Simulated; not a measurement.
# SnO2 (P4_2/mnm): V_Sn, q = −1

Wanted: the geometry of V_Sn at charge −1 in SnO2 (P4_2/mnm), and the states that it brings. We take a cell of 72 host atoms with 1 Sn taken out.

Program: an electronic-structure code. Level of theory: plane-wave PAW DFT, r2SCAN and PBEsol; relaxation and single points of a defect supercell at fixed charge in a uniform background. Results are calculated unless marked as measured.

**1. The structure**

The cell holds 71 atoms: 23 Sn and 48 O. Its edges and angles: a = 9.516 Å, b = 9.516 Å, c = 9.602 Å, α = 90.0°, β = 90.0°, γ = 90.0°. It derives from SnO2 (space group P4_2/mnm). Nearest the centre at fractional (0.500, 0.500, 0.667): O70 at 2.06 Å, O18 at 2.06 Å, O45 at 2.07 Å, O28 at 2.07 Å, O51 at 2.07 Å, O34 at 2.07 Å, Sn62 at 3.20 Å, Sn56 at 3.20 Å. The cell carries charge −1.

Screening for the image-charge correction: ε∞ = (4.60, 4.60, 4.91), ε0 = (13.48, 13.48, 10.42), from a response run on this crystal (DFPT, PBEsol) at that run's own cell.

The cell's shortest repeat is 9.5 Å.

The run is spin-polarised, with the moment locked to 1 μB.

**2. Geometry, r2SCAN**

Random displacements of about 0.05 Å break the site symmetry at the start, so that the relaxation can reach a distorted minimum if there is one. Forces are taken at one point at (¼, ¼, ¼). The cell holds 1 electron more than the neutral one, with a uniform background that keeps it neutral on the whole. The electron count is odd, so at least one spin is unpaired; this run locks the moment at 1 μB.

qm1_M1.relax/input.yaml reads:

```yaml
crystal:
  lattice:
    - [9.51550307, 0.0, 0.0]
    - [0.0, 9.51550307, 0.0]
    - [0.0, 0.0, 9.60204439]
  atoms:
    - { symbol: Sn, position: [0.25, 0.25, 0.16666667] }
    - { symbol: Sn, position: [0.0, 0.0, 0.0] }
    - { symbol: O, position: [0.09702862, 0.40297138, 0.16666667] }
    - { symbol: O, position: [0.40297138, 0.09702862, 0.16666667] }
    - { symbol: O, position: [0.15297138, 0.15297138, 0.0] }
    - { symbol: O, position: [0.34702862, 0.34702862, 0.0] }
    - { symbol: Sn, position: [0.25, 0.25, 0.5] }
    - { symbol: Sn, position: [0.0, 0.0, 0.33333333] }
    - { symbol: O, position: [0.09702862, 0.40297138, 0.5] }
    - { symbol: O, position: [0.40297138, 0.09702862, 0.5] }
    - { symbol: O, position: [0.15297138, 0.15297138, 0.33333333] }
    - { symbol: O, position: [0.34702862, 0.34702862, 0.33333333] }
    - { symbol: Sn, position: [0.25, 0.25, 0.83333333] }
    - { symbol: Sn, position: [0.0, 0.0, 0.66666667] }
    - { symbol: O, position: [0.09702862, 0.40297138, 0.83333333] }
    - { symbol: O, position: [0.40297138, 0.09702862, 0.83333333] }
    - { symbol: O, position: [0.15297138, 0.15297138, 0.66666667] }
    - { symbol: O, position: [0.34702862, 0.34702862, 0.66666667] }
    - { symbol: Sn, position: [0.25, 0.75, 0.16666667] }
    - { symbol: Sn, position: [0.0, 0.5, 0.0] }
    - { symbol: O, position: [0.09702862, 0.90297138, 0.16666667] }
    - { symbol: O, position: [0.40297138, 0.59702862, 0.16666667] }
    - { symbol: O, position: [0.15297138, 0.65297138, 0.0] }
    - { symbol: O, position: [0.34702862, 0.84702862, 0.0] }
    - { symbol: Sn, position: [0.25, 0.75, 0.5] }
    - { symbol: Sn, position: [0.0, 0.5, 0.33333333] }
    - { symbol: O, position: [0.09702862, 0.90297138, 0.5] }
    - { symbol: O, position: [0.40297138, 0.59702862, 0.5] }
    - { symbol: O, position: [0.15297138, 0.65297138, 0.33333333] }
    - { symbol: O, position: [0.34702862, 0.84702862, 0.33333333] }
    - { symbol: Sn, position: [0.25, 0.75, 0.83333333] }
    - { symbol: Sn, position: [0.0, 0.5, 0.66666667] }
    - { symbol: O, position: [0.09702862, 0.90297138, 0.83333333] }
    - { symbol: O, position: [0.40297138, 0.59702862, 0.83333333] }
    - { symbol: O, position: [0.15297138, 0.65297138, 0.66666667] }
    - { symbol: O, position: [0.34702862, 0.84702862, 0.66666667] }
    - { symbol: Sn, position: [0.75, 0.25, 0.16666667] }
    - { symbol: Sn, position: [0.5, 0.0, 0.0] }
    - { symbol: O, position: [0.59702862, 0.40297138, 0.16666667] }
    - { symbol: O, position: [0.90297138, 0.09702862, 0.16666667] }
    - { symbol: O, position: [0.65297138, 0.15297138, 0.0] }
    - { symbol: O, position: [0.84702862, 0.34702862, 0.0] }
    - { symbol: Sn, position: [0.75, 0.25, 0.5] }
    - { symbol: Sn, position: [0.5, 0.0, 0.33333333] }
    - { symbol: O, position: [0.59702862, 0.40297138, 0.5] }
    - { symbol: O, position: [0.90297138, 0.09702862, 0.5] }
    - { symbol: O, position: [0.65297138, 0.15297138, 0.33333333] }
    - { symbol: O, position: [0.84702862, 0.34702862, 0.33333333] }
    - { symbol: Sn, position: [0.75, 0.25, 0.83333333] }
    - { symbol: Sn, position: [0.5, 0.0, 0.66666667] }
    - { symbol: O, position: [0.59702862, 0.40297138, 0.83333333] }
    - { symbol: O, position: [0.90297138, 0.09702862, 0.83333333] }
    - { symbol: O, position: [0.65297138, 0.15297138, 0.66666667] }
    - { symbol: O, position: [0.84702862, 0.34702862, 0.66666667] }
    - { symbol: Sn, position: [0.75, 0.75, 0.16666667] }
    - { symbol: Sn, position: [0.5, 0.5, 0.0] }
    - { symbol: O, position: [0.59702862, 0.90297138, 0.16666667] }
    - { symbol: O, position: [0.90297138, 0.59702862, 0.16666667] }
    - { symbol: O, position: [0.65297138, 0.65297138, 0.0] }
    - { symbol: O, position: [0.84702862, 0.84702862, 0.0] }
    - { symbol: Sn, position: [0.75, 0.75, 0.5] }
    - { symbol: Sn, position: [0.5, 0.5, 0.33333333] }
    - { symbol: O, position: [0.59702862, 0.90297138, 0.5] }
    - { symbol: O, position: [0.90297138, 0.59702862, 0.5] }
    - { symbol: O, position: [0.65297138, 0.65297138, 0.33333333] }
    - { symbol: O, position: [0.84702862, 0.84702862, 0.33333333] }
    - { symbol: Sn, position: [0.75, 0.75, 0.83333333] }
    - { symbol: O, position: [0.59702862, 0.90297138, 0.83333333] }
    - { symbol: O, position: [0.90297138, 0.59702862, 0.83333333] }
    - { symbol: O, position: [0.65297138, 0.65297138, 0.66666667] }
    - { symbol: O, position: [0.84702862, 0.84702862, 0.66666667] }
  host:
    repeats: [2, 2, 3]
    atoms:
      - { symbol: Sn, position: [0.5, 0.5, 0.5] }
      - { symbol: Sn, position: [0.0, 0.0, 0.0] }
      - { symbol: O, position: [0.19405723, 0.80594277, 0.5] }
      - { symbol: O, position: [0.80594277, 0.19405723, 0.5] }
      - { symbol: O, position: [0.30594277, 0.30594277, 0.0] }
      - { symbol: O, position: [0.69405723, 0.69405723, 0.0] }
total_charge: -1
basis:
  ecutwfc: 500
  xc_grid: 2
hamiltonian:
  xc: r2scan
  pseudopotentials: { kind: paw, paw: { folder: soft_1 } }
kpoints:
  mp_grid: { grid: [1, 1, 1], shift: [0.25, 0.25, 0.25] }
magnetization:
  spin_polarized: true
  initial_magnetization: 1
  spin_locking: { lock_magnetization: hard }
scf:
  occupations: { method: fixed }
  max_iter: 80
output:
  forces: true
  charged_corrections:
    epsilon: [4.6, 4.6, 4.91]
    static_epsilon: [13.48, 13.48, 10.42]
    defect_position: [0.5, 0.5, 0.666667]
relax:
  f_tol: 0.02
  max_steps: 80
  random_displacement: { amplitude: 0.05, seed: 7228 }
checkpoint:
  write: "../qm1_M1.relax.run"
  compress: false
  write_wavefunctions: true
  write_every: 100000
```

Launch:

```
$ dft run input.yaml --threads 8 --pin off --max-ram 15073MiB --backend cpu --events-out ev --progress --plain --runs-dir out
```

Numbers of over 12 decimals in the logs are rounded to 6 here.

What it wrote:

```text
[... repeated set-up lines and file paths are left out, and long positions are rounded to six places ...]
Warning: This run holds its total moment fixed (magnetization.spin_locking.lock_magnetization: hard) and mixes its density by anderson or broyden (scf.mixing.algorithm, typed or taken by auto). [...]
Engine: dft, aarch64-unknown-linux-gnu
Pseudopotentials: kind: paw
Pseudopotential: Sn, paw, valence charge 14, recommended cutoff 500 eV (meta_gga), soft_1/Sn.paw
Pseudopotential: O, paw, valence charge 6, recommended cutoff 500 eV (meta_gga), soft_1/O.paw
Functional definition: r2SCAN
  parameter k0 = 0.174
  parameter k1 = 0.065
  parameter a1 = 4.9479
  exchange = r2scan_x(k0 = k0, k1 = k1, a1 = a1)
  correlation = r2scan_c
Crystal: 71 atoms, lattice volume = 869.415 Å³
Basis set: ecut = 500 eV, 22119 PW (Γ), exchange–correlation on 144×144×144 points (8 copies of the dense FFT grid, shifted against one another)
Bands: 377, of which v1, the nominal top of the filled ones, is band 306 counted from 1 (305 counted from 0)
Symmetry: 1 space group operations
k-points: 1
Non-local potential: Sn, projectors of the file, l = 0: 2, l = 1: 2, l = 2: 2, l = 3: 1
Non-local potential: O, projectors of the file, l = 0: 2, l = 1: 2, l = 2: 1
PAW form: soft (Blöchl's): semilocal exchange-correlation on the pseudo side does not see the compensation charge
PAW frozen core: Sn, regenerated for the run's functional (the file was generated under x = pbe(κ = 0.804, μ = 0.219515), c = pbe(β = 0.066725))
PAW frozen core: O, regenerated for the run's functional (the file was generated under x = pbe(κ = 0.804, μ = 0.219515), c = pbe(β = 0.066725))
PAW one-centre angular grid: Sn, 590 points (default); XC on 160 Gauss nodes
PAW one-centre angular grid: O, 302 points (default); XC on 160 Gauss nodes
Initial density: superposition of atomic densities (chi_scale 0.1, normalization cell, long waves kept (reshape's long-wave potential 0.47 eV rms))
Starting moments: Σ|m| = 1 μB on 71 of 71 sites
Initial wavefunctions: pseudopotential atomic-orbital guess
Functional: x = r2scan, c = r2scan; τ floored in thin density (d = 2e-4 eV/Å³)
SCF iter   1: F=—  HF=-166169.309702 eV  |F-HF|=—  |Δ(HF+E_count)|=         —  Δρ=4.48e-2 (↑4.06e-2 ↓4.48e-2)  dr2=5.37e1  dr2_τ=1.54e0  dr2_m=3.14e-1  M=1.000 μB ∫|m|=1.079 μB  β_m=1.20  ethr=3.10e-3  ⟨swp⟩=4.0  Hψ=2416  notcnv=0  defer=138
preconditioner: auto → Resta (q_TF=auto, 2.573 Å⁻¹)  ε∞=3.2  [insulator: Δε(μ)=0.057 eV  Ē_g=20.755 eV  n_scr=250 (ndim 8)  ℏωp=31.1 eV  f_vac=0.004  ε∞_Penn≈3.2]
spin=Collinear: Resta preconditioning applied to the charge; magnetization (m = ρ↑ − ρ↓) channel mixes plain (no charge-response kernel on spin).
SCF iter   2: F=—  HF=-166167.054163 eV  |F-HF|=—  |Δ(HF+E_count)|=    2.26e0  Δρ=3.47e-2 (↑2.91e-2 ↓3.47e-2)  dr2=2.96e1  dr2_τ=4.29e-1  dr2_m=4.09e-1  M=1.000 μB ∫|m|=1.459 μB  β_m=1.20  ethr=3.10e-3  ⟨swp⟩=2.5  Hψ=1184  notcnv=0  defer=138  κ⁻¹=1.0e0(r=1)
SCF iter   3: F=—  HF=-166166.578779 eV  |F-HF|=—  |Δ(HF+E_count)|=   4.75e-1  Δρ=2.69e-2 (↑2.60e-2 ↓2.69e-2)  dr2=2.15e1  dr2_τ=2.74e-1  dr2_m=3.50e-1  M=1.000 μB ∫|m|=1.484 μB  β_m=1.20  ethr=3.10e-3  ⟨swp⟩=2.0  Hψ=975  notcnv=0  defer=139  κ⁻¹=1.9e-1(r=2)
SCF iter   4: F=—  HF=-166167.521262 eV  |F-HF|=—  |Δ(HF+E_count)|=   9.42e-1  Δρ=2.56e-2 (↑2.35e-2 ↓2.56e-2)  dr2=1.94e1  dr2_τ=3.03e-1  dr2_m=5.62e-1  M=1.000 μB ∫|m|=2.064 μB  β_m=1.20  ethr=3.10e-3  ⟨swp⟩=2.0  Hψ=646  notcnv=0  defer=139  κ⁻¹=1.3e-1(r=3)
SCF iter   5: F=—  HF=-166167.027285 eV  |F-HF|=—  |Δ(HF+E_count)|=   4.94e-1  Δρ=1.43e-2 (↑1.37e-2 ↓1.43e-2)  dr2=5.05e0  dr2_τ=5.93e-2  dr2_m=1.96e-1  M=1.000 μB ∫|m|=2.446 μB  β_m=1.20  ethr=3.10e-3  ⟨swp⟩=2.0  Hψ=826  notcnv=0  defer=139  κ⁻¹=1.5e-2(r=4)
SCF iter   6: F=—  HF=-166167.143346 eV  |F-HF|=—  |Δ(HF+E_count)|=   1.16e-1  Δρ=1.13e-2 (↑1.13e-2 ↓8.74e-3)  dr2=2.05e0  dr2_τ=4.47e-2  dr2_m=2.02e-1  M=1.000 μB ∫|m|=2.774 μB  β_m=1.20  ethr=8.27e-4  ⟨swp⟩=2.0  Hψ=921  notcnv=0  defer=139  κ⁻¹=1.4e-2(r=5)
SCF iter   7: F=—  HF=-166167.285287 eV  |F-HF|=—  |Δ(HF+E_count)|=   1.42e-1  Δρ=7.27e-3 (↑6.80e-3 ↓7.27e-3)  dr2=8.46e-1  dr2_τ=2.18e-2  dr2_m=8.59e-2  M=1.000 μB ∫|m|=2.945 μB  β_m=1.20  ethr=3.36e-4  ⟨swp⟩=2.5  Hψ=1111  notcnv=0  defer=139  κ⁻¹=7.5e-3(r=6)
SCF iter   8: F=—  HF=-166167.473904 eV  |F-HF|=—  |Δ(HF+E_count)|=   1.89e-1  Δρ=1.04e-2 (↑6.74e-3 ↓1.04e-2)  dr2=1.67e0  dr2_τ=3.02e-2  dr2_m=2.37e-1  M=1.000 μB ∫|m|=3.066 μB  β_m=1.20  ethr=1.39e-4  ⟨swp⟩=2.5  Hψ=970  notcnv=0  defer=139  κ⁻¹=3.2e-3(r=7)
SCF iter   9: F=—  HF=-166167.489823 eV  |F-HF|=—  |Δ(HF+E_count)|=   1.59e-2  Δρ=9.19e-3 (↑6.04e-3 ↓9.19e-3)  dr2=1.36e0  dr2_τ=2.13e-2  dr2_m=1.67e-1  M=1.000 μB ∫|m|=3.100 μB  β_m=1.20  ethr=1.39e-4  ⟨swp⟩=2.0  Hψ=778  notcnv=0  defer=139  κ⁻¹=1.5e-4(r=8)
SCF iter  10: F=—  HF=-166167.496179 eV  |F-HF|=—  |Δ(HF+E_count)|=   6.36e-3  Δρ=5.81e-3 (↑4.75e-3 ↓5.81e-3)  dr2=6.59e-1  dr2_τ=8.06e-3  dr2_m=4.13e-2  M=1.000 μB ∫|m|=3.138 μB  β_m=1.20  ethr=1.39e-4  ⟨swp⟩=2.0  Hψ=1017  notcnv=0  defer=139  κ⁻¹=1.6e-4(r=8)
[...]
relax step  14: F+E_penalty+E_count = -166170.00014641 eV  Δ(F+E_penalty+E_count) = -4.655e-4 eV  max|allowed force component| = 1.655e-2 eV/Å  Δτ_max = 0.0062 Å  (12 SCF iters, accepted)
NSCF: frozen V_eff on 1 k-points
the band table was solved once a step of the walk had ended and its energy, with any forces and stress, was formed, with the checks that follow a solve (3282 applications of the Hamiltonian). They found nothing against the state; [...]
iter 1 solved again at ethr=3.53e-12 eV; its pass at ethr=3.10e-3 eV (dr2=2.16e-8 eV) is discarded
SCF iter   1: F=—  HF=-166170.000146 eV  |F-HF|=—  |Δ(HF+E_count)|=         —  Δρ=1.08e-6 (↑1.07e-6 ↓1.08e-6)  dr2=2.14e-8  dr2_τ=4.27e-10  dr2_m=3.58e-10  M=1.000 μB ∫|m|=3.259 μB  β_m=1.20  ethr=3.53e-12  ⟨swp⟩=2.0  Hψ=2702  notcnv=0
SCF iter   2: F=-166170.000146 eV  HF=-166170.000146 eV  |F-HF|=9.14e-9  |Δ(HF+E_count)|=   8.44e-9  Δρ=7.95e-7 (↑7.89e-7 ↓7.95e-7)  dr2=1.28e-8  dr2_τ=1.75e-10  dr2_m=7.32e-11  M=1.000 μB ∫|m|=3.259 μB  ethr=3.50e-12  ⟨swp⟩=2.0  Hψ=1373  notcnv=0
SCF 15 converged in 2 iterations: F = -166170.000146 eV  dr2 = 1.28e-8
NSCF: frozen V_eff on 1 k-points
the band table was solved once a step of the walk had ended and its energy, with any forces and stress, was formed, with the checks that follow a solve (2421 applications of the Hamiltonian). They found nothing against the state; [...]
SCF converged after 2 iterations
Stability not checked: this state was not tested for a lower state beside it, because the mixer in use, unlike msr1, does not test its closes by its own steps (another_mixer; see scf.mixing.algorithm and scf.lower_state_search)
Magnetization: 1.0000 μB (306.0000 up, 305.0000 down)
Absolute magnetization: 3.2718 μB (∫|ρ↑−ρ↓|, with the PAW one-centre terms)
Spin contamination: 1.0178 ħ² per cell (⟨S²⟩ above its minimum at these occupations)
Per-site moments (μB) at R_I (Å): [(-7.789634555397533e-5, 0.850125), (3.3062266592235346e-7, 0.847184), (0.00469929, 0.850360), [... 68 left out ...]
Free energy (F): -166170.000146 eV
Harris-Foulkes:  -166170.000146 eV  (|F-HF|=9.14e-9)
Internal energy: -166170.000146 eV  (E = F + TS)
E sigma→0 (E₀):  -166170.000146 eV
Fermi energy:    8.692506 (↑ 8.628247, ↓ 8.692506) eV
--- Per-component energies (eV) ---
  E_band       = -2129.187661
  E_kinetic    = 12084.939476
  E_local      = -39132.293840  (includes V_loc(G=0)·N_el)
  E_nonlocal   = 5835.885980
  E_hartree    = 17745.140851
  E_xc         = -6044.123892
  E_vxc        = -6833.255924  (∫ρ·V_xc dr)
  E_paw        = -109119.962275  (= ΣΔE_a)
  E_vpaw       = -10004.545495  (= ΣTr[D̂ρ^β])
  E_aug_tail   = 0.014744  (compensation charges beyond the density's cutoff)
  E_vtau       = 429.786451  (kinetic-family band-sum trace: ∫τ·v_τ [+ j·A + Jᵃ·Aᵃ] dr)
  E_ewald      = -47554.980405
  E_core_change = 15.379213  (= ΣΔE_core)
  E_smearing   = -0.000000  (= −TS)
  E_closure    = -0.000000  (closes the sum)
  E_deformation_potential = -17.149594  (in the stress; not in F)
  Σ components = -166170.000146   (vs F -166170.000146, Δ=0.00e0)
--- Forces (eV/Å), atoms counted from 1 ---
  atom   1  Sn    -0.00111994     0.00233904    -0.00646841
  atom   2  Sn     0.00350244     0.00334203    -0.00422100
  [... 15 atoms left out ...]
  atom  18  O     -0.00164896    -0.00397883    -0.01468203
  [... 9 atoms left out ...]
  atom  28  O      0.00212745    -0.00247168     0.00345750
  [... 5 atoms left out ...]
  atom  34  O     -0.00151086    -0.00252525    -0.00667962
  atom  35  O     -0.00275013    -0.00124801    -0.00439976
  [... 9 atoms left out ...]
  atom  45  O      0.00819503     0.00266709     0.00045712
  [... 5 atoms left out ...]
  atom  51  O      0.00184971     0.00243191    -0.00503654
  [... 1 atom left out ...]
  atom  53  O      0.00057399     0.00139347    -0.00245951
  [... 2 atoms left out ...]
  atom  56  Sn    -0.00307888    -0.00018066     0.00202853
  [... 5 atoms left out ...]
  atom  62  Sn    -0.01173561     0.00314499    -0.01392957
  [... 7 atoms left out ...]
  atom  70  O     -0.00259592    -0.00321757    -0.00318278
  [... 1 atom left out ...]
  max |Σ_I F_I| component: 2.75e-3 eV/Å
--- Charged-cell corrections in eV (Makov–Payne, q = -1.000 e, ε = [13.480, 13.480, 10.420]) ---
  F (periodic)     = -166170.000146  (uncorrected; the corrections below are reported, never added to it)
  E_corr1          = +0.171879  (monopole, q²α_M/2ε̄L, of the cell on which ε is isotropic)
  F Makov-Payne    = -166169.828267  (F + E_corr1; no measured alignment; for a localised charge, not one spread in a band: unchecked)
  no potential alignment in this run, which stands beside a crystal: run the host's input off dft write-host-input, and read the two finished runs by dft place-levels (neither reads a slab, a wire or a sheet, whose cell leaves a vacuum)
--- Band table (eV) ---
  k-point 0 ↑: bands = ["-13.3036", "-13.2998", "-13.2331", "-13.2001", [... 369 left out ...] "20.3752", "20.4367", "20.4895", "20.5379"]
  k-point 0 ↓: bands = ["-13.3032", "-13.2937", "-13.2366", "-13.2174", [... 369 left out ...] "20.3835", "20.4565", "20.4993", "20.5391"]
--- Relaxed structure (14 steps of the walk, 11 accepted, 0 SCFs on fresh bases) ---
  F+E_penalty+E_count = -166170.00014641 eV   max|allowed force component| = 1.655e-2 eV/Å
  atoms:
    - { symbol: Sn, position: [0.250156, 0.250167, 0.166412] }
    - { symbol: Sn, position: [-0.002805, 0.005776, 8.797995292404723e-5] }
    [... 15 atoms left out ...]
    - { symbol: O, position: [0.344417, 0.344470, 0.666353] }
    [... 9 atoms left out ...]
    - { symbol: O, position: [0.401553, 0.604214, 0.491159] }
    [... 5 atoms left out ...]
    - { symbol: O, position: [0.410966, 0.619943, 0.849717] }
    - { symbol: O, position: [0.149308, 0.652197, 0.666694] }
    [... 9 atoms left out ...]
    - { symbol: O, position: [0.618097, 0.410284, 0.484600] }
    [... 5 atoms left out ...]
    - { symbol: O, position: [0.603166, 0.401636, 0.841544] }
    [... 1 atom left out ...]
    - { symbol: O, position: [0.652155, 0.149312, 0.666164] }
    [... 2 atoms left out ...]
    - { symbol: Sn, position: [0.507537, 0.492097, -0.002273] }
    [... 5 atoms left out ...]
    - { symbol: Sn, position: [0.492052, 0.507460, 0.335937] }
    [... 7 atoms left out ...]
    - { symbol: O, position: [0.649492, 0.650270, 0.666627] }
    [... 1 atom left out ...]
```

It took 9.1 min on 8 threads of Arm Neoverse V2, shared host; peak memory 4.9 GiB.

The steps of the relaxation:

```
step  energy less that of the first step (eV)  largest force component (eV/Å)
   1                                   0.0000                          2.1160
   2                                  -1.8425                          0.6828
   3                                  -2.1287                          0.4454
   4                                  -1.7662                          1.5027
   5                                  -2.2376                          0.1817
   6                                  -2.2516                          0.1555
   7                                  -2.2587                          0.1294
   8                                  -2.2646                          0.1281
   9                                  -2.2543                          0.3519
  10                                  -2.2738                          0.1193
  11                                  -2.2174                          0.7232
  12                                  -2.2812                          0.1786
  13                                  -2.2846                          0.0423
  14                                  -2.2850                          0.0165
```

Relaxation steps 4, 9, 11 were tried and not accepted.

The atoms that moved most (Å, from the sites as typed, ahead of the random displacement, the mean shift of all atoms taken out):

```
atom      dx      dy      dz  length
 O34   0.081   0.222   0.159   0.285
 O45   0.206   0.074  -0.146   0.263
 O28  -0.008   0.072  -0.083   0.110
Sn56   0.077  -0.071  -0.020   0.107
Sn62  -0.070   0.075   0.027   0.106
 O51   0.064  -0.009   0.081   0.103
Sn31  -0.080   0.030  -0.027   0.090
Sn43   0.027  -0.075   0.024   0.083
```

The largest force component ends at 0.0165 eV/Å, within the tolerance of 0.02 eV/Å. The energy fell by 2.29 eV, counted from the randomly displaced start.

Neighbours of the ideal centre at the end:

```
atom  distance (Å)
 O70         2.017
 O18         2.093
 O51         2.159
 O28         2.168
 O45         2.247
 O34         2.260
Sn62         3.177
Sn56         3.181
```

[end of part 1 of 2]

[Logs are printed without paths, hosts, clocks, repeated set-up lines and the standing remarks that a program may print on its own settings, such as how far it seeks lower states.]

[Hosts, paths, dates, database ids (printed as entryN), source tags and the programs' standing remarks are cut or masked in the printed files.]

[A defect's name tells the site on which it was built; relaxed atoms can leave that site.]

[For some hosts the program warned that the k-mesh of the response run may be too coarse for force constants and the static dielectric constant; such warnings are not shown here.]
